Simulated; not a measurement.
# Formation energy and levels of the vacancy V_C in C (Fd-3m)

Aim: at which Fermi levels does V_C in C (Fd-3m) change its charge? The model is a cell of 90 host atoms with 1 C taken out.

Method: place-levels on PBEsol runs: charge-transition levels and formation energies with image-charge correction and potential alignment at the atomic sites; PAW set soft_1.

**Measured values to reproduce.**

“Fermi level pinning by defects can explain the large reported carbon 1s binding energy variations in diamond” (2019, arxiv:1902.02958) quotes from earlier work for C, diamond (bulk crystal): band gap (band gap, experimental literature value) 5.5 eV [literature value quoted in passing in the introduction; temperature not stated].

This is a report of a sequence of runs, with most program output left out.

## Step 1: The structure

The cell holds 89 atoms: 89 C. Cell: a = 7.539 Å, b = 7.539 Å, c = 12.564 Å, α = 60.0°, β = 60.0°, γ = 60.0°. It derives from C (space group Fd-3m). Nearest the centre at fractional (0.417, 0.417, 0.450): C46 at 1.54 Å, C54 at 1.54 Å, C74 at 1.54 Å, C45 at 1.54 Å, C73 at 2.51 Å, C44 at 2.51 Å, C53 at 2.51 Å, C18 at 2.51 Å.

Coordinates:

The host's dielectric constants go in as inputs: 5.87 for the electrons alone, 5.87 with the ions, from a response run on this crystal (DFPT, PBEsol) at that run's own cell.

The cell's shortest repeat is 7.5 Å.

## Step 2: Charge states

A transition level is the Fermi level at which two charge states cost the same, so each charge needs its own total energy, at its own relaxed structure.

Random displacements of about 0.05 Å break the site symmetry at the start, so that the relaxation can reach a distorted minimum if there is one. Forces are taken at one point at (¼, ¼, ¼). The cell holds 2 electrons more than the neutral one, with a uniform background that keeps it neutral on the whole.

The sampling was tested on the host first: at the k-points planned (1x1x1 shifted 0.25 0.25 0.25) its energy lies 0.047 eV an atom from the dense-mesh value, so the final energies take a denser sampling.

One of the inputs; charge, spin and start change from state to state.

Input file qm2.relax/input.yaml:

```yaml
crystal:
  lattice:
    - [0.0, 1.77688093, 1.77688093]
    - [1.77688093, 0.0, 1.77688093]
    - [1.77688093, 1.77688093, 0.0]
  atoms:
    - { symbol: C, position: [0.0, 0.0, 0.0] }
    - { symbol: C, position: [0.25, 0.25, 0.25] }
  supercell: [3, 3, 5]
  defects: [{ vacancy: 45 }]
total_charge: -2
basis:
  ecutwfc: 420
  xc_grid: 2
hamiltonian:
  xc: pbesol
  pseudopotentials: { kind: paw, paw: { folder: soft_1 }, xc_functional: pbe }
kpoints:
  mp_grid: { grid: [1, 1, 1], shift: [0.25, 0.25, 0.25] }
scf:
  occupations: { method: fixed }
  max_iter: 100
output:
  forces: true
  charged_corrections: { epsilon: 5.87, static_epsilon: 5.87 }
relax:
  f_tol: 0.02
  max_steps: 80
  random_displacement: { amplitude: 0.05, seed: 2993 }
checkpoint:
  write: "../qm2.relax.run"
  compress: false
  write_wavefunctions: true
  write_every: 100000
```

The run is started by

```
dft run input.yaml --threads 8 --pin off --max-ram 15073MiB --backend cpu --events-out ev --progress --plain --runs-dir out
```

Defect states can disperse in a cell of this size, so the energy is taken again at a 2×2×2 shifted mesh, on the relaxed structure.

The run of this state that the levels use, under PBEsol:

Input file qm2.point/input.yaml:

```yaml
crystal:
  checkpoint: "../qm2.relax.run"
  host: checkpoint
total_charge: -2
basis:
  ecutwfc: 420
  xc_grid: 2
hamiltonian:
  xc: pbesol
  pseudopotentials: { kind: paw, paw: { folder: soft_1 }, xc_functional: pbe }
kpoints:
  mp_grid: { grid: [2, 2, 2], shift: [0.5, 0.5, 0.5] }
scf:
  occupations: { method: fermi_dirac, width: 0.01 }
  max_iter: 100
output:
  forces: true
  eigenvalues: true
  charged_corrections:
    epsilon: 5.87
    static_epsilon: 5.87
    defect_position: [0.416667, 0.416667, 0.45]
  eigenstates: { localisation: true }
  populations: true
checkpoint:
  read: "../qm2.relax.run"
  write: "../qm2.point.run"
  compress: false
  write_wavefunctions: false
  write_every: 100000
```

Relaxations under PBEsol at one point at (¼, ¼, ¼); times on 8 threads of Intel Xeon 6975P-C (Granite Rapids), shared host:

| charge | moment (μB) | occupations | outcome | steps | largest displacement against the far atoms (Å) | time |
| --- | --- | --- | --- | --- | --- | --- |
| −2 | 0 | fixed | converged | 6 | 0.12 | 13 s |
| −1 | 1 | fixed | converged | 6 | 0.13 | 24 s |
| 0 | 0 | fixed | converged | 7 | 0.14 | 14 s |
| +1 | 1 | fixed | converged | 7 | 0.15 | 32 s |
| +2 | 0 | fixed | converged | 6 | 0.18 | 12 s |
| −1 | 3 | fixed | converged | 6 | 0.11 | 17 s |
| +1 | 3 | fixed | converged | 7 | 0.15 | 30 s |
| −2 | 2 | fixed | converged | 8 | 0.12 | 27 s |
| 0 | 2 | fixed | converged | 6 | 0.14 | 25 s |

Single points under PBEsol at a 2×2×2 shifted mesh; times on 8 threads of Intel Xeon 6975P-C (Granite Rapids), shared host:

| charge | moment (μB) | occupations | outcome | time |
| --- | --- | --- | --- | --- |
| −2 | 0 | fermi-dirac | converged | 11 s |
| −1 | 1 | fermi-dirac | converged | 24 s |
| 0 | 0 | fermi-dirac | converged | 8.8 s |
| +1 | 1 | fermi-dirac | converged | 29 s |
| +2 | 0 | fermi-dirac | converged | 11 s |
| −1 | 3 | fermi-dirac | converged | 23 s |
| +1 | 3 | fermi-dirac | converged | 28 s |
| −2 | 2 | fermi-dirac | converged | 24 s |
| 0 | 2 | fermi-dirac | converged | 31 s |

Distances (Å) from the ideal centre to the nearest atoms after relaxation with PBEsol:

| charge | moment (μB) | 1. | 2. | 3. | 4. | 5. | 6. |
| --- | --- | --- | --- | --- | --- | --- | --- |
| −2 | 0 | C 1.63 | C 1.63 | C 1.64 | C 1.64 | C 2.47 | C 2.48 |
| −2 | 2 | C 1.63 | C 1.65 | C 1.65 | C 1.66 | C 2.48 | C 2.48 |
| −1 | 1 | C 1.63 | C 1.64 | C 1.64 | C 1.67 | C 2.49 | C 2.49 |
| −1 | 3 | C 1.63 | C 1.64 | C 1.64 | C 1.65 | C 2.49 | C 2.49 |
| 0 | 0 | C 1.63 | C 1.63 | C 1.67 | C 1.67 | C 2.45 | C 2.46 |
| 0 | 2 | C 1.65 | C 1.65 | C 1.67 | C 1.68 | C 2.47 | C 2.47 |
| +1 | 1 | C 1.67 | C 1.67 | C 1.68 | C 1.69 | C 2.48 | C 2.48 |
| +1 | 3 | C 1.65 | C 1.65 | C 1.67 | C 1.68 | C 2.47 | C 2.47 |
| +2 | 0 | C 1.69 | C 1.69 | C 1.70 | C 1.71 | C 2.49 | C 2.49 |

## Step 3: Levels against the band edges, PBEsol

A charged cell interacts with its images and the background, and its potential has another zero than the host's. place-levels removes the first by a point-charge model, screened by the static dielectric constant since the ions have relaxed around the charge, and the second by comparing potentials at atoms far from the defect.

The host is a run of the defect-free crystal in the same cutoffs, grids and k-points, so that basis and sampling errors cancel in part in the differences. The host is run in a cell of 2 atoms on a matching mesh. Its band edges are searched through the zone by a band path, so the gap is smaller than, or equal to, that on the mesh. Chemical potentials are energies per atom of C (diamond), run with the same functional and cutoff. Carbon is taken as diamond, which semilocal functionals can put about 0.1 eV an atom over graphite.

Input file levels.point.yaml:

```yaml
host:
  run: host.point.run
states: [qm2.point.run, qm1_M1.point.run, q0.point.run, qp1_M1.point.run, qp2.point.run, qm1_M3.point.run, qp1_M3.point.run, qm2_M2.point.run, q0_M2.point.run]
geometry_from:
  qm2.point.run: qm2.relax.run
  qm1_M1.point.run: qm1_M1.relax.run
  q0.point.run: q0.relax.run
  qp1_M1.point.run: qp1_M1.relax.run
  qp2.point.run: qp2.relax.run
  qm1_M3.point.run: qm1_M3.relax.run
  qp1_M3.point.run: qp1_M3.relax.run
  qm2_M2.point.run: qm2_M2.relax.run
  q0_M2.point.run: q0_M2.relax.run
  host.point.run: host.relax.run
chemical_potentials:
  C:
    energy: -246.668769
    dataset: "<sha256 of the dataset>"
epsilon: 5.87
static_epsilon: 5.87
vertical:
  - { from: qm2.point.run, to: qm2.point_neutral.run }
  - { from: qm1_M1.point.run, to: qm1_M1.point_neutral.run }
  - { from: qp1_M1.point.run, to: qp1_M1.point_neutral.run }
  - { from: qp2.point.run, to: qp2.point_neutral.run }
  - { from: qm1_M3.point.run, to: qm1_M3.point_neutral.run }
  - { from: qp1_M3.point.run, to: qp1_M3.point_neutral.run }
  - { from: qm2_M2.point.run, to: qm2_M2.point_neutral.run }
```

The run is started by

```
dft place-levels levels.point.yaml -- --threads 8 --pin off --max-ram 15073MiB
```

Run time: 0.89 s. Hardware: 8 threads of Intel Xeon 6975P-C (Granite Rapids), shared host.

Levels between the charges placed, in eV above the valence top:

|  | gap (eV) | (+2/+1) | (+1/0) | (0/−1) | (−1/−2) |
| --- | --- | --- | --- | --- | --- |
| PBEsol | 3.99 | 0.00 | 0.77 | 1.87 | 3.50 |

Corrections by state:

| charge | moment (μB) | image terms and alignment (eV) | band filling (eV) | ε used | over the lowest of its charge, as the program ranks them, band filling apart (eV) |
| --- | --- | --- | --- | --- | --- |
| +2 | 0.0 | 0.654 | -0.418 | 5.87 | 0.000 |
| +1 | 1.0 | 0.032 | - | 5.87 | 0.000 |
| 0 | 2.0 | 0.000 | - | - | 0.000 |
| −1 | 3.0 | 0.614 | - | 5.87 | 0.000 |
| −2 | 2.0 | 1.918 | - | 5.87 | 0.000 |
| +1 | 3.0 | -0.060 | - | 5.87 | 1.629 |
| 0 | 0.0 | 0.000 | - | - | 0.129 |
| −1 | 1.0 | 0.619 | - | 5.87 | 0.185 |
| −2 | 0.0 | 1.912 | - | 5.87 | 0.151 |

The charged structures listed were also run neutral, and place-levels reads from each pair, by the potential or the spins, how wide the charge is by which they differ; that can be the carrier of either run.

| charge | rms radius (Å) | spread where it is widest against the cell (Å) | wide from (Å) | reading |
| --- | --- | --- | --- | --- |
| +2 | 2.5 | 1.22 | 1.07 | wide |
| +1 | 2.3 | 1.14 | 1.07 | wide |
| −1 | 2.1 | 1.10 | 1.07 | wide |
| −2 | 2.1 | 1.06 | 1.07 | narrow |

The neutral runs of these pairs need not share the spin of the lowest neutral state, and very wide values only mean spread over the cell.

From the program's caveats on the states, each cut to its opening words:

- charge +2: it parts from the run at its places by a charge that spreads by about 1.2 Å along one vector (1.1 Å or more is wide), by its potential at epsilon 5.87, taken [...]
- charge +2: a band-filling correction moves a carrier to the host's band edge, which changes its energy by -0.418 eV
- charge +2: its alignment with the host at atomic sites is doubtful: the mean over the far sites moves by -0.0530 eV from their farther parts to their nearer, more than [...]
- charge +1 (1 μB), −1 (3 μB), −1 (1 μB): it parts from the run at its places by a charge that spreads by about 1.1 Å along one vector (1.1 Å or more is wide), by its potential at epsilon 5.87, taken [...]
- charge −2 (2 μB), −2: it parts from the run that its charge is read beside by 2 carriers, of which the mean alone is read, by its potential at epsilon 5.87, taken for that of held [...]
- charge +1 (3 μB): it parts from the run at its places by a charge that spreads by about 2.4 Å along one vector (1.1 Å or more is wide), by its potential at epsilon 5.87, taken [...]
- charge +1 (3 μB): its alignment with the host at atomic sites is doubtful: the mean over the far sites moves by +0.0887 eV from their farther parts to their nearer, more than [...]
- charge +1 (3 μB): its moments are held at its close (magnetization.spin_locking), by a field of 0.894 eV a Bohr magneton, and its energy and levels are of the state that this [...]

Chemical potentials of the elements' reference phases, run alike. Formation energy by charge state (elemental references; gap 3.99 eV):

| charge | at valence top (eV) | at conduction bottom (eV) | correction included (eV) |
| --- | --- | --- | --- |
| +2 | 5.86 | 13.84 | 0.24 |
| +1 | 5.86 | 9.85 | 0.03 |
| 0 | 6.64 | 6.64 | 0.00 |
| −1 | 8.51 | 4.52 | 0.61 |
| −2 | 12.01 | 4.04 | 1.92 |

| Fermi level (eV) | lowest formation energy (eV) |
| --- | --- |
| 0.00 | 5.86 |
| 0.36 | 6.23 |
| 0.72 | 6.59 |
| 1.09 | 6.64 |
| 1.45 | 6.64 |
| 1.81 | 6.64 |
| 2.18 | 6.33 |
| 2.54 | 5.97 |
| 2.90 | 5.61 |
| 3.26 | 5.24 |
| 3.62 | 4.76 |
| 3.99 | 4.04 |

## Step 4: Effect of the sampling

The relaxations' own energies give the levels at their sampling, for comparison.

Input file levels.relax_mesh.yaml:

```yaml
host:
  run: host.relax.run
states: [qm2.relax.run, qm1_M1.relax.run, q0.relax.run, qp1_M1.relax.run, qp2.relax.run, qm1_M3.relax.run, qp1_M3.relax.run, qm2_M2.relax.run, q0_M2.relax.run]
chemical_potentials:
  C:
    energy: -246.668769
    dataset: "<sha256 of the dataset>"
```

The run is started by

```
dft place-levels levels.relax_mesh.yaml -- --threads 8 --pin off --max-ram 15073MiB
```

Run time: 0.27 s. Hardware: 8 threads.

Levels between neighbouring charges, in eV above the valence top:

|  | gap (eV) | (+2/+1) | (+1/0) | (0/−1) | (−1/−2) |
| --- | --- | --- | --- | --- | --- |
| one point at (¼, ¼, ¼) | 3.97 | 0.00 | 0.85 | 2.05 | 3.61 |
| a 2×2×2 shifted mesh | 3.99 | 0.00 | 0.77 | 1.87 | 3.50 |

Going from one point at (¼, ¼, ¼) to a 2×2×2 shifted mesh moves the levels that carry no band-filling term by up to 0.18 eV and formation energies against the elements by up to 0.68 eV; band-filling terms, which differ between samplings, are in these energies.

## Step 5: Outcome

* gap of the host: 3.99 eV (PBEsol)
* level (plus 2/plus 1): 0.00 eV above the valence top (-0.42 eV above the valence top without the band-filling term)
* level (plus 1/0): 0.77 eV above the valence top
* level (0/minus 1): 1.87 eV above the valence top
* level (minus 1/minus 2): 3.50 eV above the valence top
* lowest of the charges placed, just above the valence top (0.02 eV): +1
* lowest of the charges placed, just below the conduction bottom (0.02 eV): −2
* lowest formation energy at mid-gap of the charges run, elemental references: 6.51 eV

Of the charges placed (−2, −1, 0, +1 and +2), the lowest changes at 0.77 eV (+1/0), 1.87 eV (0/−1) and 3.50 eV (−1/−2) above the valence top, in a gap of 3.99 eV. (−1/−2) lies nearer to a band edge than the share of the finite-size correction in it (1.30 eV), and that correction holds for a localised charge alone. Charges below −2 were not placed, so these runs say nothing of levels that involve them. States placed: +2 at 0 μB; +1 at 1 μB and 3 μB; 0 at 2 μB and 0 μB; −1 at 3 μB and 1 μB; −2 at 2 μB and 0 μB. Other spin states or structures, where not listed, weren't placed. The program finds carriers beyond a band edge of the host and adds a band-filling term at charge +2 (-0.42 eV); steps to such a charge show no bound level, and a defect level inside a band would be read the same way. Corrections reach 1.9 eV, so the cell is small for these charges and their levels are rough. Going from one point at (¼, ¼, ¼) to a 2×2×2 shifted mesh moves the levels that carry no band-filling term by up to 0.18 eV and formation energies against the elements by up to 0.68 eV; band-filling terms, which differ between samplings, are in these energies. The program doubts the alignment of potentials for at least one state, a sign that the cell is small. Keep in mind: the images are only 7.5 Å apart; PBEsol makes the gap too small and tends to spread out bound carriers; force components of up to 0.93 eV/Å remain in a run at the final settings.

Computed beside measured:

| quantity | measured | PBEsol |
| --- | --- | --- |
| band gap (least gap of the host) (eV) | 5.5 | 3.99 (-1.51 eV) |

Measured values from arxiv:1902.02958 (2019).

**Verdict.** The band gap is off by -1.51 eV: a clear miss. Local and semilocal functionals usually give gaps below the measured ones. Zero-point and thermal motion shift the measured gap.

[Logs are printed without paths, hosts, clocks, repeated set-up lines and the standing remarks that a program may print on its own settings, such as how far it seeks lower states.]

[Hosts, paths, dates, database ids (printed as entryN), source tags and the programs' standing remarks are cut or masked in the printed files.]

[Where a table of states has a column of steps, it counts the stored structures, which are thinned; the runs took as many ionic steps or more.]

[A defect's name tells the site on which it was built; relaxed atoms can leave that site.]

[For some hosts the program warned that the k-mesh of the response run may be too coarse for force constants and the static dielectric constant; such warnings are not shown here.]
